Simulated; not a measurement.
# The substitutional impurity Lu_Mg in MgF2 (P4_2/mnm) at charge 0, part 2 of 2

Wanted: the geometry of Lu_Mg at charge 0 in MgF2 (P4_2/mnm), and the states that it brings. We take a cell of 72 host atoms with 1 Mg taken out and 1 Lu put in.

Plane-wave PAW DFT, PBEsol; relaxation and single points of a defect supercell.

So far: Starting point; Relaxation, PBEsol.

## 3. Single point

Level of this step: plane-wave PAW DFT, PBEsol; single point of a neutral defect supercell on the structure relaxed with PBEsol; PAW set soft_1.

Defect states can disperse in a cell of this size, so the energy is taken again at a 2×2×2 shifted mesh, on the relaxed structure. This run also reports how far each state near the gap is spread, and the spin density at the nuclei.

The sampling is now a 2×2×2 shifted mesh.

Input file q0_M1.point/input.yaml:

```yaml
crystal:
  checkpoint: "../q0_M1.relax.run"
  host: checkpoint
basis:
  ecutwfc: 420
  xc_grid: 2
hamiltonian:
  xc: pbesol
  pseudopotentials: { kind: paw, paw: { folder: soft_1 }, xc_functional: pbe }
kpoints:
  mp_grid: { grid: [2, 2, 2], shift: [0.5, 0.5, 0.5] }
magnetization:
  spin_polarized: true
  initial_magnetization: 1
  spin_locking: { lock_magnetization: hard }
scf:
  occupations: { method: fermi_dirac, width: 0.01 }
  max_iter: 100
output:
  forces: true
  eigenvalues: true
  charged_corrections:
    epsilon: [2.03, 2.03, 2.06]
    static_epsilon: [5.73, 5.73, 4.84]
    defect_position: [0.5, 0.5, 0.666667]
  eigenstates: { localisation: true }
  populations: true
  efg: {}
checkpoint:
  read: "../q0_M1.relax.run"
  write: "../q0_M1.point.run"
  compress: false
  write_wavefunctions: false
  write_every: 100000
```

Started as:

```console
$ dft run input.yaml --threads 4 --pin off --max-ram 7536MiB --backend cpu --events-out ev --progress --plain --runs-dir out
```

Numbers of over 12 decimals in the logs are rounded to 6 here.

Log:

```text
[...]
crystal.checkpoint: the structure is that of <dir>, a `relax` run, at its step 6: its result, under pbesol at a charge of 0 e; 72 atoms read, 0 with a starting moment; crystal.structure_sha256 for this input is
Lu: projections on atomic orbitals take those of the free atom [Kr 4d10] 4f14 5s2 5p6 5d1 6s2, of charge +0.00 (hamiltonian.pseudopotentials.projection_atoms); the dataset's partial waves leave at most 4.6e-5 of an orbital's norm unspanned inside its sphere
Lu: output.efg is read without spin–orbit coupling, which moves field gradients at and beside such atoms by some per cent and up to a factor of two; PAW files take it under magnetization.noncollinear and magnetization.spin_orbit
[...]
Crystal: 72 atoms, lattice volume = 791.292 Å³
Basis set: ecut = 420 eV, 15483 PW (Γ), exchange–correlation on 128×128×128 points (8 copies of the dense FFT grid, shifted against one another)
Bands: 368, of which v1, the nominal top of the filled ones, is band 296 counted from 1 (295 counted from 0)
Symmetry: 1 space group operations
[...]
k-points: 4 of 8 (time reversal used)
[...]
Stability of the state it starts from, as read at its close in the collinear treatment: not read negative (Ritz values of 1 − χ₀K, real part plus size of imaginary part, from 1.1 to 1.5, by its mixing steps under no symmetry); [...]
Starting moments: Σ|m| = 1 μB on 72 of 72 sites; this step starts from the density that it was given
[...]
iter 1 solved again at ethr=4.51e-8 eV; its pass at ethr=3.10e-3 eV (dr2=2.66e-4 eV) is discarded
[...]
SCF iter   7: F=-97128.683587 eV  HF=-97128.683587 eV  |F-HF|=3.64e-10  |Δ(HF+E_count)|=   9.68e-9  Δρ=3.91e-7 (↑3.30e-7 ↓3.91e-7)  dr2=2.75e-9  dr2_m=3.13e-10  M=1.000 μB ∫|m|=1.037 μB  ethr=7.30e-12  ⟨swp⟩=3.8  Hψ=7526  notcnv=0
SCF 1 converged in 7 iterations: F = -97128.683587 eV  dr2 = 2.75e-9
[...]
SCF converged after 7 iterations
[...]
Magnetization: 1.0000 μB (296.0000 up, 295.0000 down)
Absolute magnetization: 1.0333 μB (∫|ρ↑−ρ↓|, with the PAW one-centre terms)
[...]
Per-site moments (μB) at R_I (Å): [(0.00174121, 0.819964), (0.00137724, 0.813198), (0.00189441, 0.823817), [... 69 left out ...]
Free energy (F): -97128.683587 eV
[...]
Internal energy: -97128.683587 eV  (E = F + TS)
E sigma→0 (E₀):  -97128.683587 eV
Fermi energy:    9.903073 (↑ 10.132377, ↓ 6.348390) eV
[...]
--- Forces (eV/Å), atoms counted from 1 ---
  atom   1  Mg     0.00149400     0.00112542     0.00043308
  atom   2  Mg     0.00032580    -0.00081047     0.00207186
  [... 12 atoms left out ...]
  atom  15  F     -0.00289115    -0.00237220    -0.00005941
  [... 12 atoms left out ...]
  atom  28  F      0.00057851    -0.00189511     0.01488166
  [... 4 atoms left out ...]
  atom  33  F     -0.00321468    -0.00064201     0.00084289
  atom  34  F      0.00136755    -0.00083427    -0.01488806
  [... 13 atoms left out ...]
  atom  48  F     -0.00019376    -0.00072342     0.01377222
  [... 5 atoms left out ...]
  atom  54  F      0.00070930    -0.00009656    -0.01377603
  [... 1 atom left out ...]
  atom  56  Mg    -0.00009146     0.00040952    -0.00011671
  [... 5 atoms left out ...]
  atom  62  Mg    -0.00045084    -0.00008470    -0.00002572
  [... 5 atoms left out ...]
  atom  68  Lu    -0.00039687     0.00124221     0.00008600
  [... 2 atoms left out ...]
  atom  71  F      0.00290344     0.00337791    -0.00019479
  [... 1 atom left out ...]
  max |Σ_I F_I| component: 3.31e-6 eV/Å
--- PAW observables at the nuclei: V_zz in 10²¹ V/m², potentials from the cell's mean, atoms counted from 1 ---
  [... 28 lines on atoms farther from the defect left out ...]
  atom  15  F  V_zz =    -4.162206   η = 0.0526   by run symmetry: allowed
            electrostatic potential = -735.290799 V   contact ρ = 3115.653194 e/Å³   contact ρ_s (e/Å³): all electrons +0.626940, valence +0.644400
  [... 24 lines on atoms farther from the defect left out ...]
  atom  28  F  V_zz =    -4.192589   η = 0.6595   by run symmetry: allowed
[...]
atom  33  F  V_zz =    -4.515371   η = 0.3163   by run symmetry: allowed
[...]
atom  34  F  V_zz =    -4.192502   η = 0.6594   by run symmetry: allowed
[...]
atom  48  F  V_zz =    -4.193844   η = 0.6592   by run symmetry: allowed
[...]
atom  54  F  V_zz =    -4.193938   η = 0.6591   by run symmetry: allowed
[...]
atom  56  Mg V_zz =    +0.314717   η = 0.9635   by run symmetry: allowed
[...]
atom  62  Mg V_zz =    +0.314593   η = 0.9636   by run symmetry: allowed
[...]
atom  68  Lu V_zz =   +16.063765   η = 0.3539   by run symmetry: allowed
[...]
atom  71  F  V_zz =    -4.163149   η = 0.0516   by run symmetry: allowed
[...]
--- Band table (eV; the first three rows and the last of 8) ---
[...]
[... further k-points left out ...]
--- Löwdin populations: 72 sites ---
  site symbol       q [e]    m [muB]
     0     Mg      8.3577     0.0141
     1     Mg      8.3536     0.0107
  [... 12 atoms left out ...]
    14      F      7.6024     0.0031
  [... 12 atoms left out ...]
    27      F      7.6181     0.0075
  [... 4 atoms left out ...]
    32      F      7.7706     0.0064
    33      F      7.6181     0.0075
  [... 13 atoms left out ...]
    47      F      7.6181     0.0075
  [... 5 atoms left out ...]
    53      F      7.6181     0.0075
  [... 1 atom left out ...]
    55     Mg      8.3680     0.0355
  [... 5 atoms left out ...]
    61     Mg      8.3680     0.0355
  [... 5 atoms left out ...]
    67     Lu     23.9961     0.3440
  [... 2 atoms left out ...]
    70      F      7.6024     0.0031
  [... 1 atom left out ...]
  spilling = 0.004102 (of n_electrons = 591.000000)
```

The job ended after 3.7 min (4 threads of Arm Neoverse V1, shared host; peak memory 5.4 GiB; 14 min of CPU time).

Under PBEsol at a 2×2×2 shifted mesh the largest force component on this structure is 0.01 eV/Å.

From eigenstates.tsv, first k-point; energies on the run's zero. The participation number counts the atoms that a state is spread over, of 72; bands count from 0.

```
spin  band  energy (eV)  occupation  participation  largest share on  share
down   289        2.426        1.00            1.1              Lu68   0.95
down   290        2.437        1.00            1.7              Lu68   0.77
down   291        2.512        1.00           30.9              Lu68   0.11
down   292        2.554        1.00            1.3              Lu68   0.86
down   293        2.647        1.00            1.5              Lu68   0.82
down   294        2.697        1.00            1.6              Lu68   0.80
down   295        9.997        0.00           59.8              Lu68   0.05
down   296       10.930        0.00            6.4              Lu68   0.38
down   297       11.247        0.00            3.1              Lu68   0.55
down   298       11.276        0.00           23.3              Lu68   0.17
down   299       11.327        0.00           46.0              Lu68   0.07
  up   290        2.430        1.00            1.8              Lu68   0.75
  up   291        2.507        1.00           31.2              Lu68   0.11
  up   292        2.543        1.00            1.4              Lu68   0.86
  up   293        2.635        1.00            1.5              Lu68   0.82
  up   294        2.683        1.00            1.6              Lu68   0.79
  up   295        9.792        1.00           24.3              Lu68   0.16
  up   296       10.514        0.00            7.8              Lu68   0.34
  up   297       11.041        0.00            3.2              Lu68   0.54
  up   298       11.200        0.00            3.3              Lu68   0.53
  up   299       11.252        0.00           49.6              Lu68   0.06
  up   300       11.274        0.00           42.6              Lu68   0.08
```

Under PBEsol at the first k-point of a 2×2×2 shifted mesh, the highest filled state is spin up, spread over 24 of 72 atoms, and the lowest empty one, 0.20 eV above it, is spin down, spread over 60 of 72 atoms.

Valence electrons by atom (Löwdin), nearest atoms first, with the excess over far atoms of the same element, which can also hold differences between inequivalent host sites (the log counts sites from 0):

```
atom  distance from the centre (Å)  electrons  excess
Lu68                          0.01     23.996       -
 F71                          2.10      7.602  -0.175
 F15                          2.11      7.602  -0.175
 F28                          2.15      7.618  -0.159
 F34                          2.15      7.618  -0.159
 F48                          2.16      7.618  -0.159
 F54                          2.16      7.618  -0.159
Mg62                          3.16      8.368   0.010
```

The largest moments in the atoms' spheres: Lu68 0.05, F34 0.01, F28 0.01, F48 0.01, F54 0.01, F35 0.00 μB.

Contact couplings A = (2/3) μ0 ge μB gN μN ρs / (2S h), for each element's most abundant magnetic isotope:

```
atom  isotope  distance from the centre (Å)  contact spin density (e/Å³)  A (MHz)
Lu68    175Lu                          0.01                         17.8   1348.3
 F48      19F                          2.16                        0.711    443.6
 F28      19F                          2.15                        0.711    443.6
 F34      19F                          2.15                        0.711    443.5
 F54      19F                          2.16                        0.711    443.5
 F35      19F                          3.49                        0.637    397.0
 F33      19F                          3.49                        0.636    396.6
 F53      19F                          3.51                        0.636    396.6
 F51      19F                          3.51                        0.636    396.6
 F15      19F                          2.11                        0.627    390.9
```

From the caveats of place-levels on the PBEsol run of this state at a 2×2×2 shifted mesh, each cut to its opening words:

- charge 0 (1 μB): its displacements don't fall off away from the defect: farther atoms stand 0.013 Å off the host's places

## 4. Outcome

- charge: 0
- total moment: 1.00 μB, locked in the input
- energy gained in the first finished relaxation of this state as set up: 2.20 eV, from the randomly displaced start
- largest displacement from the ideal sites: 0.18 Å
- neighbours of Lu68: F 2.11, F 2.11, F 2.15, F 2.15, F 2.16, F 2.16 Å
- move of Lu68 off its site: 0.00 Å
- highest filled state at the first k-point: spin up, spread over 24 of 72 atoms
- lowest empty state at the first k-point: 0.20 eV above it, spin down, spread over 60 of 72 atoms

**Reading.** At charge 0 the cell relaxes by 2.20 eV from its start (a figure that depends in part on that start) in its first finished relaxation; after the last one (PBEsol) atoms stand up to 0.18 Å from the ideal sites; at the first k-point the highest filled state is spread over 24 of 72 atoms and the lowest empty one lies 0.20 eV above it. place-levels (PBEsol) holds charge 0 at 1 μB, and puts (+1/0) at 6.94 eV and (0/−1) at 6.98 eV (with band filling) above the valence top, with a gap of 6.89 eV. The energy fell by 2.203 eV from the randomly displaced start; against the sites as typed, F28 ends farthest off, by 0.18 Å, once the mean shift is taken out. Under PBEsol the spin or a carrier reads as spread out; as far as it is, those hyperfine couplings shrink as the cell grows and aren't those of a centre alone. Limits: PBEsol makes the gap too small and tends to spread out bound carriers; spin–orbit coupling, which can matter with heavy atoms, is left out.

[Logs are printed without paths, hosts, clocks, repeated set-up lines and the standing remarks that a program may print on its own settings, such as how far it seeks lower states.]

[Hosts, paths, dates, database ids (printed as entryN), source tags and the programs' standing remarks are cut or masked in the printed files.]

[A defect's name tells the site on which it was built; relaxed atoms can leave that site.]

[For some hosts the program warned that the k-mesh of the response run may be too coarse for force constants and the static dielectric constant; such warnings are not shown here.]
